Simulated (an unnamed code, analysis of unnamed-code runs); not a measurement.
# Hyperfine coupling of Mn2+ on a Ca site in CaF2 (r2SCAN)

Subject: Mn2+ on a Ca site in CaF2. Wanted: its hyperfine coupling, in one set-up (r2SCAN, 96-site cell, r2SCAN lattice, 500 eV, k: the single point 1/4 1/4 1/4 then 2x2x2 shifted 0.5 0.5 0.5). The model is a cell of 96 host atoms with 1 Ca taken out and 1 Mn put in. The isotropic coupling follows from the spin density at the nucleus, the nuclear g-factor and the total spin. A meta-GGA costs about twice a GGA and mends lattice constants and part of the gap.

What was measured. 55Mn, isotropic, printed as —97.8 10^-4 cm^-1: -293.2 MHz, by EPR (“Electronic structure of transition-atom impurities in semiconductors: Substitutional 3d impurities in silicon”, 1983, A. Zunger and U. Lindefelt).

Main program and level: unnamed code; plane-wave PAW DFT, r2SCAN; relaxation of all atoms of a defect supercell.

## 1. The structure

The cell holds 96 atoms: 31 Ca, 64 F and 1 Mn. Cell: a = 10.878 Å, b = 10.878 Å, c = 10.878 Å, α = 90.0°, β = 90.0°, γ = 90.0°. It derives from CaF2 (space group Fm-3m). Nearest the centre at fractional (0.500, 0.500, 0.500): Mn85 at 0.00 Å, F12 at 2.36 Å, F54 at 2.36 Å, F31 at 2.36 Å, F81 at 2.36 Å, F70 at 2.36 Å, F47 at 2.36 Å, F20 at 2.36 Å.

The host's primitive cell comes from a first run (plane-wave PAW DFT, r2SCAN; relaxation of the host's cell and atoms): vectors of 3.846, 3.846 and 3.846 Å. That is 13.41 Å³ an atom, 1.3 % under the diffraction cell's volume. The supercell is built on it.

## 2. Relaxation, charge 0

Every later number rests on the structure around the defect, so the atoms are relaxed at the host's lattice first.

Contents of relax/input.yaml:

```yaml
relax:
  f_tol: 0.02
  max_steps: 80
  escape_saddle: false
crystal:
  lattice:
    - [10.87761723, 0.0, 0.0]
    - [0.0, 10.87761723, 0.0]
    - [0.0, 0.0, 10.87761723]
  atoms:
    - { symbol: Ca, position: [0.0, 0.0, 0.0] }
    - { symbol: Ca, position: [0.0, 0.25, 0.25] }
[... 3 atom lines left out ...]
    - { symbol: F, position: [0.125, 0.375, 0.375] }
    - { symbol: F, position: [0.375, 0.125, 0.375] }
    - { symbol: F, position: [0.375, 0.375, 0.125] }
[... 3 atom lines left out ...]
    - { symbol: F, position: [0.375, 0.375, 0.375] }
[... 3 atom lines left out ...]
    - { symbol: Ca, position: [0.25, 0.25, 0.5] }
[... 3 atom lines left out ...]
    - { symbol: F, position: [0.375, 0.375, 0.625] }
[... 1 atom line left out ...]
    - { symbol: F, position: [0.125, 0.375, 0.625] }
    - { symbol: F, position: [0.375, 0.125, 0.625] }
    - { symbol: F, position: [0.375, 0.375, 0.875] }
[... 2 atom lines left out ...]
    - { symbol: Ca, position: [0.25, 0.5, 0.25] }
[... 3 atom lines left out ...]
    - { symbol: F, position: [0.375, 0.625, 0.375] }
[... 1 atom line left out ...]
    - { symbol: F, position: [0.125, 0.625, 0.375] }
[... 1 atom line left out ...]
    - { symbol: F, position: [0.375, 0.625, 0.125] }
    - { symbol: F, position: [0.375, 0.875, 0.375] }
[... 2 atom lines left out ...]
    - { symbol: Ca, position: [0.25, 0.5, 0.75] }
    - { symbol: Ca, position: [0.25, 0.75, 0.5] }
    - { symbol: F, position: [0.125, 0.625, 0.625] }
[... 1 atom line left out ...]
    - { symbol: F, position: [0.375, 0.625, 0.875] }
    - { symbol: F, position: [0.375, 0.875, 0.625] }
[... 2 atom lines left out ...]
    - { symbol: F, position: [0.375, 0.625, 0.625] }
[... 2 atom lines left out ...]
    - { symbol: Ca, position: [0.5, 0.25, 0.25] }
[... 3 atom lines left out ...]
    - { symbol: F, position: [0.625, 0.375, 0.375] }
[... 2 atom lines left out ...]
    - { symbol: F, position: [0.625, 0.125, 0.375] }
    - { symbol: F, position: [0.625, 0.375, 0.125] }
[... 1 atom line left out ...]
    - { symbol: F, position: [0.875, 0.375, 0.375] }
[... 1 atom line left out ...]
    - { symbol: Ca, position: [0.5, 0.25, 0.75] }
[... 1 atom line left out ...]
    - { symbol: Ca, position: [0.75, 0.25, 0.5] }
    - { symbol: F, position: [0.625, 0.125, 0.625] }
    - { symbol: F, position: [0.625, 0.375, 0.875] }
[... 1 atom line left out ...]
    - { symbol: F, position: [0.875, 0.375, 0.625] }
[... 1 atom line left out ...]
    - { symbol: F, position: [0.625, 0.375, 0.625] }
[... 3 atom lines left out ...]
    - { symbol: Ca, position: [0.5, 0.75, 0.25] }
    - { symbol: Ca, position: [0.75, 0.5, 0.25] }
[... 1 atom line left out ...]
    - { symbol: F, position: [0.625, 0.625, 0.125] }
    - { symbol: F, position: [0.625, 0.875, 0.375] }
    - { symbol: F, position: [0.875, 0.625, 0.375] }
[... 1 atom line left out ...]
    - { symbol: F, position: [0.625, 0.625, 0.375] }
[... 3 atom lines left out ...]
    - { symbol: Mn, position: [0.5, 0.5, 0.5], spin: 5.0 }
    - { symbol: Ca, position: [0.5, 0.75, 0.75] }
    - { symbol: Ca, position: [0.75, 0.5, 0.75] }
    - { symbol: Ca, position: [0.75, 0.75, 0.5] }
    - { symbol: F, position: [0.625, 0.625, 0.625] }
[... 3 atom lines left out ...]
    - { symbol: F, position: [0.625, 0.625, 0.875] }
    - { symbol: F, position: [0.625, 0.875, 0.625] }
    - { symbol: F, position: [0.875, 0.625, 0.625] }
    - { symbol: F, position: [0.875, 0.875, 0.875] }
basis:
  ecutwfc: 500
  xc_grid: 2
hamiltonian:
  xc: r2scan
kpoints:
  mp_grid: { grid: [1, 1, 1], shift: [0.25, 0.25, 0.25] }
magnetization:
  spin_polarized: true
  initial_magnetization: 5
  spin_locking: { lock_magnetization: hard }
scf:
  occupations: { method: fermi_dirac, width: 0.01 }
  max_iter: 120
output:
  forces: true
checkpoint:
  write: "../relax.run"
  compress: false
  write_wavefunctions: true
  write_every: 100000
```

Launch:

```bash
$ dft run input.yaml --threads 4 --pin off --max-ram 14131MiB --backend cpu --events-out ev --progress --plain --runs-dir out
```

Numbers of over 12 decimals in the logs are rounded to 6 here.

Output:

```text
[... repeated set-up lines and file paths are left out, and long positions are rounded to six places ...]
Warning: This run holds its total moment fixed (magnetization.spin_locking.lock_magnetization: hard) and mixes its density by anderson or broyden (scf.mixing.algorithm, typed or taken by auto). [...]
Engine: dft, aarch64-unknown-linux-gnu
Pseudopotentials: kind: paw
Pseudopotential: Ca, paw, valence charge 10, recommended cutoff 500 eV (meta_gga), Ca.paw
Pseudopotential: F, paw, valence charge 7, recommended cutoff 500 eV (meta_gga), F.paw
Pseudopotential: Mn, paw, valence charge 15, recommended cutoff 500 eV (meta_gga), Mn.paw
Functional definition: r2SCAN
  parameter k0 = 0.174
  parameter k1 = 0.065
  parameter a1 = 4.9479
  exchange = r2scan_x(k0 = k0, k1 = k1, a1 = a1)
  correlation = r2scan_c
Crystal: 96 atoms, lattice volume = 1287.067 Å³
Basis set: ecut = 500 eV, 32675 PW (Γ), exchange–correlation on 160×160×160 points (8 copies of the dense FFT grid, shifted against one another)
Bands: 485, of which v1, the nominal top of the filled ones, is band 387 counted from 1 (386 counted from 0)
Symmetry: 12 space group operations
k-points: 1
Non-local potential: Ca, projectors of the file, l = 0: 3, l = 1: 2, l = 2: 2
Non-local potential: F, projectors of the file, l = 0: 2, l = 1: 2, l = 2: 1
Non-local potential: Mn, projectors of the file, l = 0: 3, l = 1: 2, l = 2: 3, l = 3: 1
PAW form: soft (Blöchl's): semilocal exchange-correlation on the pseudo side does not see the compensation charge
PAW frozen core: Ca, regenerated for the run's functional (the file was generated under x = pbe(κ = 0.804, μ = 0.219515), c = pbe(β = 0.066725))
PAW frozen core: F, regenerated for the run's functional (the file was generated under x = pbe(κ = 0.804, μ = 0.219515), c = pbe(β = 0.066725))
PAW frozen core: Mn, regenerated for the run's functional (the file was generated under x = pbe(κ = 0.804, μ = 0.219515), c = pbe(β = 0.066725))
PAW one-centre angular grid: Ca, 302 points (default); XC on 160 Gauss nodes
PAW one-centre angular grid: F, 302 points (default); XC on 160 Gauss nodes
PAW one-centre angular grid: Mn, 590 points (default); XC on 160 Gauss nodes
Initial density: superposition of atomic densities (chi_scale 0.1, normalization cell, long waves kept (reshape's long-wave potential 0.08 eV rms))
Starting moments: Σ|m| = 5 μB on 1 of 96 sites
Initial wavefunctions: pseudopotential atomic-orbital guess
Functional: x = r2scan, c = r2scan; τ floored in thin density (d = 2e-4 eV/Å³)
SCF iter   1: F=—  HF=-112502.597741 eV  |F-HF|=—  |Δ(HF+E_count)|=         —  Δρ=1.32e-1 (↑6.96e-2 ↓1.32e-1)  dr2=4.93e2  dr2_τ=2.26e0  dr2_m=2.30e1  M=5.000 μB ∫|m|=5.082 μB  β_m=1.20  ethr=3.10e-3  ⟨swp⟩=11.0  Hψ=5456  notcnv=0
preconditioner: auto → Resta (q_TF=auto, 2.506 Å⁻¹)  ε∞=3.7  [insulator: Δε(μ)=0.079 eV  Ē_g=16.603 eV  σ=0.010 eV  W_gap=0.50  n_scr=340 (ndim 8)  ℏωp=27.4 eV  f_vac=0.000  D(μ)=50.41/eV (n_scr^D=436)  ε∞_Penn≈3.7]
spin=Collinear: Resta preconditioning applied to the charge; magnetization (m = ρ↑ − ρ↓) channel mixes plain (no charge-response kernel on spin).
SCF iter   2: F=—  HF=-112436.712206 eV  |F-HF|=—  |Δ(HF+E_count)|=    6.59e1  Δρ=6.85e-2 (↑6.85e-2 ↓6.78e-2)  dr2=3.66e2  dr2_τ=1.94e0  dr2_m=2.22e0  M=5.000 μB ∫|m|=5.466 μB  β_m=1.20  ethr=3.10e-3  ⟨swp⟩=6.0  Hψ=2763  notcnv=0  defer=162  κ⁻¹=1.0e0(r=1)
SCF iter   3: F=—  HF=-112426.042016 eV  |F-HF|=—  |Δ(HF+E_count)|=    1.07e1  Δρ=5.77e-2 (↑5.77e-2 ↓5.38e-2)  dr2=4.38e1  dr2_τ=7.97e-1  dr2_m=3.01e1  M=5.000 μB ∫|m|=5.403 μB  β_m=1.20  ethr=3.10e-3  ⟨swp⟩=4.5  Hψ=2388  notcnv=0  defer=161  κ⁻¹=5.5e-2(r=2)
SCF iter   4: F=—  HF=-112423.235343 eV  |F-HF|=—  |Δ(HF+E_count)|=    2.81e0  Δρ=1.82e-2 (↑1.81e-2 ↓1.82e-2)  dr2=2.85e1  dr2_τ=1.26e-1  dr2_m=2.35e-2  M=5.000 μB ∫|m|=5.167 μB  β_m=1.20  ethr=3.10e-3  ⟨swp⟩=2.5  Hψ=1731  notcnv=0  defer=187  κ⁻¹=1.1e-2(r=3)
SCF iter   5: F=—  HF=-112413.947958 eV  |F-HF|=—  |Δ(HF+E_count)|=    9.29e0  Δρ=2.18e-2 (↑2.10e-2 ↓2.18e-2)  dr2=1.07e1  dr2_τ=1.08e-1  dr2_m=4.00e0  M=5.000 μB ∫|m|=5.146 μB  β_m=1.20  ethr=3.10e-3  ⟨swp⟩=4.5  Hψ=1747  notcnv=0  defer=187  κ⁻¹=6.6e-4(r=4)
SCF iter   6: F=—  HF=-112417.121313 eV  |F-HF|=—  |Δ(HF+E_count)|=    3.17e0  Δρ=9.00e-3 (↑9.00e-3 ↓8.87e-3)  dr2=2.53e0  dr2_τ=4.46e-2  dr2_m=4.37e-1  M=5.000 μB ∫|m|=5.058 μB  β_m=1.20  ethr=1.39e-3  ⟨swp⟩=5.5  Hψ=1754  notcnv=0  defer=187  κ⁻¹=1.7e-4(r=5)
SCF iter   7: F=—  HF=-112417.299738 eV  |F-HF|=—  |Δ(HF+E_count)|=   1.78e-1  Δρ=4.74e-3 (↑4.27e-3 ↓4.74e-3)  dr2=1.01e0  dr2_τ=2.04e-2  dr2_m=1.94e-2  M=5.000 μB ∫|m|=5.038 μB  β_m=1.20  ethr=3.27e-4  ⟨swp⟩=4.5  Hψ=1746  notcnv=0  defer=187  κ⁻¹=1.2e-4(r=6)
SCF iter   8: F=—  HF=-112417.629141 eV  |F-HF|=—  |Δ(HF+E_count)|=   3.29e-1  Δρ=4.93e-3 (↑4.93e-3 ↓3.43e-3)  dr2=4.12e-1  dr2_τ=8.05e-3  dr2_m=1.33e-1  M=5.000 μB ∫|m|=5.041 μB  β_m=1.20  ethr=1.30e-4  ⟨swp⟩=2.5  Hψ=1568  notcnv=0  defer=187  κ⁻¹=3.5e-5(r=7)
SCF iter   9: F=—  HF=-112417.698321 eV  |F-HF|=—  |Δ(HF+E_count)|=   6.92e-2  Δρ=2.77e-3 (↑2.77e-3 ↓2.03e-3)  dr2=9.85e-2  dr2_τ=2.46e-3  dr2_m=5.49e-2  M=5.000 μB ∫|m|=5.030 μB  β_m=1.20  ethr=5.34e-5  ⟨swp⟩=4.0  Hψ=1751  notcnv=0  defer=187  κ⁻¹=7.0e-6(r=8)
SCF iter  10: F=—  HF=-112417.718371 eV  |F-HF|=—  |Δ(HF+E_count)|=   2.00e-2  Δρ=1.79e-3 (↑1.79e-3 ↓1.29e-3)  dr2=5.59e-2  dr2_τ=1.22e-3  dr2_m=2.01e-2  M=5.000 μB ∫|m|=5.029 μB  β_m=1.20  ethr=1.27e-5  ⟨swp⟩=5.0  Hψ=1587  notcnv=0  defer=187  κ⁻¹=1.0e-5(r=8)
SCF iter  11: F=—  HF=-112417.733741 eV  |F-HF|=—  |Δ(HF+E_count)|=   1.54e-2  Δρ=4.09e-4 (↑4.09e-4 ↓1.91e-4)  dr2=1.26e-2  dr2_τ=6.11e-5  dr2_m=5.03e-4  M=5.000 μB ∫|m|=5.026 μB  β_m=1.20  ethr=7.23e-6  ⟨swp⟩=5.0  Hψ=1755  notcnv=0  defer=188  κ⁻¹=2.2e-5(r=8)
SCF iter  12: F=—  HF=-112417.728754 eV  |F-HF|=—  |Δ(HF+E_count)|=   4.99e-3  Δρ=2.24e-4 (↑2.24e-4 ↓2.21e-4)  dr2=3.70e-3  dr2_τ=7.00e-5  dr2_m=4.77e-6  M=5.000 μB ∫|m|=5.024 μB  β_m=1.20  ethr=1.63e-6  ⟨swp⟩=7.5  Hψ=1761  notcnv=0  defer=187  κ⁻¹=4.3e-5(r=8)
SCF iter  13: F=—  HF=-112417.728571 eV  |F-HF|=—  |Δ(HF+E_count)|=   1.82e-4  Δρ=1.07e-4 (↑1.00e-4 ↓1.07e-4)  dr2=5.41e-4  dr2_τ=9.90e-6  dr2_m=1.79e-5  M=5.000 μB ∫|m|=5.024 μB  β_m=1.20  ethr=4.79e-7  ⟨swp⟩=3.5  Hψ=1739  notcnv=0  defer=187  κ⁻¹=1.6e-5(r=8)
SCF iter  14: F=—  HF=-112417.728719 eV  |F-HF|=—  |Δ(HF+E_count)|=   1.48e-4  Δρ=4.39e-5 (↑4.39e-5 ↓4.33e-5)  dr2=6.84e-5  dr2_τ=2.39e-6  dr2_m=4.62e-7  M=5.000 μB ∫|m|=5.024 μB  β_m=1.20  ethr=6.99e-8  ⟨swp⟩=2.5  Hψ=1568  notcnv=0  defer=187  κ⁻¹=2.9e-5(r=8)
[...]
relax step   2: F+E_penalty+E_count = -112417.84767132 eV  Δ(F+E_penalty+E_count) = -1.189e-1 eV  max|allowed force component| = 2.910e-2 eV/Å  Δτ_max = 0.0697 Å  (8 SCF iters, dr2 threshold 4.37e-6 eV, accepted)
SCF iter   1: F=—  HF=-112417.837686 eV  |F-HF|=—  |Δ(HF+E_count)|=         —  Δρ=3.95e-4 (↑3.87e-4 ↓3.95e-4)  dr2=3.92e-3  dr2_τ=2.86e-2  dr2_m=3.82e-6  M=5.000 μB ∫|m|=5.026 μB  β_m=1.20  ethr=5.41e-6  ⟨swp⟩=6.0  Hψ=2634  notcnv=0  defer=186
SCF iter   2: F=—  HF=-112417.853160 eV  |F-HF|=—  |Δ(HF+E_count)|=   1.55e-2  Δρ=2.27e-4 (↑2.27e-4 ↓2.26e-4)  dr2=1.22e-3  dr2_τ=6.13e-5  dr2_m=1.08e-6  M=5.000 μB ∫|m|=5.025 μB  β_m=1.20  ethr=5.08e-7  ⟨swp⟩=2.0  Hψ=1892  notcnv=0  defer=186  κ⁻¹=1.0e0(r=1)
SCF iter   3: F=—  HF=-112417.852937 eV  |F-HF|=—  |Δ(HF+E_count)|=   2.23e-4  Δρ=1.26e-4 (↑1.26e-4 ↓1.26e-4)  dr2=3.31e-4  dr2_τ=1.79e-5  dr2_m=2.14e-7  M=5.000 μB ∫|m|=5.025 μB  β_m=1.20  ethr=1.58e-7  ⟨swp⟩=2.0  Hψ=960  notcnv=0  defer=186  κ⁻¹=1.0e-2(r=2)
SCF iter   4: F=—  HF=-112417.852964 eV  |F-HF|=—  |Δ(HF+E_count)|=   2.67e-5  Δρ=3.60e-5 (↑3.60e-5 ↓3.58e-5)  dr2=2.05e-5  dr2_τ=1.49e-6  dr2_m=4.62e-8  M=5.000 μB ∫|m|=5.025 μB  β_m=1.20  ethr=4.28e-8  ⟨swp⟩=2.5  Hψ=1342  notcnv=0  defer=186  κ⁻¹=2.6e-4(r=3)
SCF iter   5: F=—  HF=-112417.852077 eV  |F-HF|=—  |Δ(HF+E_count)|=   8.87e-4  Δρ=1.95e-5 (↑1.95e-5 ↓1.95e-5)  dr2=7.78e-6  dr2_τ=4.08e-7  dr2_m=1.63e-8  M=5.000 μB ∫|m|=5.025 μB  β_m=1.20  ethr=2.65e-9  ⟨swp⟩=1.0  Hψ=784  notcnv=0  defer=186  κ⁻¹=9.6e-5(r=4)
SCF iter   6: F=—  HF=-112417.852079 eV  |F-HF|=—  |Δ(HF+E_count)|=   2.32e-6  Δρ=4.77e-6 (↑4.76e-6 ↓4.77e-6)  dr2=1.05e-6  dr2_τ=2.46e-8  dr2_m=1.50e-8  M=5.000 μB ∫|m|=5.025 μB  β_m=1.20  ethr=1.01e-9  ⟨swp⟩=3.0  Hψ=1742  notcnv=0  defer=186  κ⁻¹=1.0e-5(r=5)
SCF iter   7: F=—  HF=-112417.852079 eV  |F-HF|=—  |Δ(HF+E_count)|=   5.35e-8  Δρ=2.59e-6 (↑2.59e-6 ↓2.57e-6)  dr2=2.77e-7  dr2_τ=8.74e-9  dr2_m=4.10e-9  M=5.000 μB ∫|m|=5.025 μB  β_m=1.20  ethr=1.36e-10  ⟨swp⟩=3.0  Hψ=1663  notcnv=0  defer=186  κ⁻¹=6.0e-6(r=6)
SCF iter   8: F=-112417.852079 eV  HF=-112417.852079 eV  |F-HF|=1.43e-8  |Δ(HF+E_count)|=   4.78e-8  Δρ=1.65e-6 (↑1.65e-6 ↓1.64e-6)  dr2=5.25e-8  dr2_τ=2.85e-9  dr2_m=7.66e-11  M=5.000 μB ∫|m|=5.025 μB  ethr=1.29e-11  ⟨swp⟩=3.0  Hψ=2523  notcnv=0
SCF 3 converged in 8 iterations: F = -112417.852079 eV  dr2 = 5.25e-8
relax step   3: F+E_penalty+E_count = -112417.85207915 eV  Δ(F+E_penalty+E_count) = -4.408e-3 eV  max|allowed force component| = 1.514e-2 eV/Å  Δτ_max = 0.0069 Å  (8 SCF iters, accepted)
NSCF: frozen V_eff on 1 k-points
the band table was solved once a step of the walk had ended and its energy, with any forces and stress, was formed, with the checks that follow a solve (3770 applications of the Hamiltonian). They found nothing against the state; [...]
iter 1 solved again at ethr=6.80e-12 eV; its pass at ethr=3.10e-3 eV (dr2=5.25e-8 eV) is discarded
SCF iter   1: F=—  HF=-112417.852079 eV  |F-HF|=—  |Δ(HF+E_count)|=         —  Δρ=1.65e-6 (↑1.65e-6 ↓1.64e-6)  dr2=5.24e-8  dr2_τ=2.85e-9  dr2_m=7.66e-11  M=5.000 μB ∫|m|=5.025 μB  β_m=1.20  ethr=6.80e-12  ⟨swp⟩=2.0  Hψ=2694  notcnv=0
SCF iter   2: F=-112417.852079 eV  HF=-112417.852079 eV  |F-HF|=1.31e-8  |Δ(HF+E_count)|=   1.05e-8  Δρ=1.17e-6 (↑1.17e-6 ↓1.17e-6)  dr2=2.78e-8  dr2_τ=1.48e-9  dr2_m=6.61e-12  M=5.000 μB ∫|m|=5.025 μB  ethr=6.78e-12  ⟨swp⟩=2.0  Hψ=1751  notcnv=0
SCF 4 converged in 2 iterations: F = -112417.852079 eV  dr2 = 2.78e-8
NSCF: frozen V_eff on 1 k-points
the band table was solved once a step of the walk had ended and its energy, with any forces and stress, was formed, with the checks that follow a solve (2770 applications of the Hamiltonian). They found nothing against the state; [...]
SCF converged after 2 iterations
Stability not checked: this state was not tested for a lower state beside it, because the mixer in use, unlike msr1, does not test its closes by its own steps (another_mixer; see scf.mixing.algorithm and scf.lower_state_search)
Magnetization: 5.0000 μB (389.0000 up, 384.0000 down)
Absolute magnetization: 5.0247 μB (∫|ρ↑−ρ↓|, with the PAW one-centre terms)
Spin contamination: 0.0040 ħ² per cell (⟨S²⟩ above its minimum at these occupations)
Per-site moments (μB) at R_I (Å): [(6.023315878399121e-8, 0.971451), (-1.5702499544086077e-7, 0.971538), (-1.5702499582130318e-7, 0.971538), [... 93 left out ...]
Free energy (F): -112417.852079 eV
Harris-Foulkes:  -112417.852079 eV  (|F-HF|=1.31e-8)
Internal energy: -112417.852079 eV  (E = F + TS)
E sigma→0 (E₀):  -112417.852079 eV
Fermi energy:    7.755855 (↑ 8.142422, ↓ 6.521847) eV
--- Per-component energies (eV) ---
  E_band       = -6833.795033
  E_kinetic    = 22320.007534
  E_local      = -59009.495406  (includes V_loc(G=0)·N_el)
  E_nonlocal   = 6865.425067
  E_hartree    = 21222.113467
  E_xc         = -9485.959870
  E_vxc        = -13701.041733  (∫ρ·V_xc dr)
  E_paw        = -41096.168809  (= ΣΔE_a)
  E_vpaw       = -6676.694330  (= ΣTr[D̂ρ^β])
  E_aug_tail   = 0.068355  (compensation charges beyond the density's cutoff)
  E_vtau       = 923.710308  (kinetic-family band-sum trace: ∫τ·v_τ [+ j·A + Jᵃ·Aᵃ] dr)
  E_ewald      = -53224.709693
  E_core_change = -9.132724  (= ΣΔE_core)
  E_smearing   = -0.000000  (= −TS)
  E_closure    = 0.000000  (closes the sum)
  Σ components = -112417.852079   (vs F -112417.852079, Δ=0.00e0)
--- Forces (eV/Å), atoms counted from 1 ---
  atom   1  Ca     0.00000000     0.00000000     0.00000000
  atom   2  Ca    -0.00000028    -0.01512618    -0.01512618
  [... 9 atoms left out ...]
  atom  12  F     -0.00698757    -0.00698757    -0.00698757
  [... 7 atoms left out ...]
  atom  20  F     -0.00699728    -0.00699728     0.00699911
  [... 10 atoms left out ...]
  atom  31  F     -0.00699728     0.00699911    -0.00699728
  [... 15 atoms left out ...]
  atom  47  F     -0.00699911     0.00699728     0.00699728
  [... 2 atoms left out ...]
  atom  50  Ca     0.00000045     0.01447437     0.01447437
  [... 3 atoms left out ...]
  atom  54  F      0.00699911    -0.00699728    -0.00699728
  [... 15 atoms left out ...]
  atom  70  F      0.00699728    -0.00699911     0.00699728
  [... 10 atoms left out ...]
  atom  81  F      0.00699728     0.00699728    -0.00699911
  [... 3 atoms left out ...]
  atom  85  Mn     0.00000000     0.00000000     0.00000000
  [... 3 atoms left out ...]
  atom  89  F      0.00698757     0.00698757     0.00698757
  [... 7 atoms left out ...]
  max |Σ_I F_I| component: 2.13e-17 eV/Å
--- Band table (eV) ---
  k-point 0 ↑: bands = ["-77.8831", "-45.3780", "-45.3780", "-45.3780", [... 477 left out ...] "13.8928", "13.8928", "14.0109", "14.0349"]
  k-point 0 ↓: bands = ["-71.2448", "-38.7723", "-38.7723", "-38.7723", [... 477 left out ...] "13.8970", "13.9015", "14.0261", "14.0410"]
--- Relaxed structure (3 steps of the walk, 3 accepted, 0 SCFs on fresh bases) ---
  F+E_penalty+E_count = -112417.85207915 eV   max|allowed force component| = 1.514e-2 eV/Å
  atoms:
    - { symbol: Ca, position: [0, 0, 0] }
    - { symbol: Ca, position: [-9.295606391248664e-9, 0.250094, 0.250094] }
    [... 9 atoms left out ...]
    - { symbol: F, position: [0.378430, 0.378430, 0.378430] }
    [... 7 atoms left out ...]
    - { symbol: F, position: [0.378430, 0.378430, 0.621570] }
    [... 10 atoms left out ...]
    - { symbol: F, position: [0.378430, 0.621570, 0.378430] }
    [... 15 atoms left out ...]
    - { symbol: F, position: [0.378430, 0.621570, 0.621570] }
    [... 2 atoms left out ...]
    - { symbol: Ca, position: [0.500000, 0.251129, 0.251129] }
    [... 3 atoms left out ...]
    - { symbol: F, position: [0.621570, 0.378430, 0.378430] }
    [... 15 atoms left out ...]
    - { symbol: F, position: [0.621570, 0.378430, 0.621570] }
    [... 10 atoms left out ...]
    - { symbol: F, position: [0.621570, 0.621570, 0.378430] }
    [... 3 atoms left out ...]
    - { symbol: Mn, position: [0.5, 0.5, 0.5] }
    [... 3 atoms left out ...]
    - { symbol: F, position: [0.621570, 0.621570, 0.621570] }
    [... 7 atoms left out ...]
```

Wall time 5.7 min (4 threads of Arm Neoverse V1, shared host); peak memory 7.1 GiB; 22 min of CPU time.

(Continued in part 2 of 2.)

[Logs are printed without paths, hosts, clocks, repeated set-up lines and the standing remarks that a program may print on its own settings, such as how far it seeks lower states.]

[Hosts, paths, dates, database ids (printed as entryN), source tags and the programs' standing remarks are cut or masked in the printed files.]

[For some hosts the program warned that the k-mesh of the response run may be too coarse for force constants and the static dielectric constant; such warnings are not shown here.]
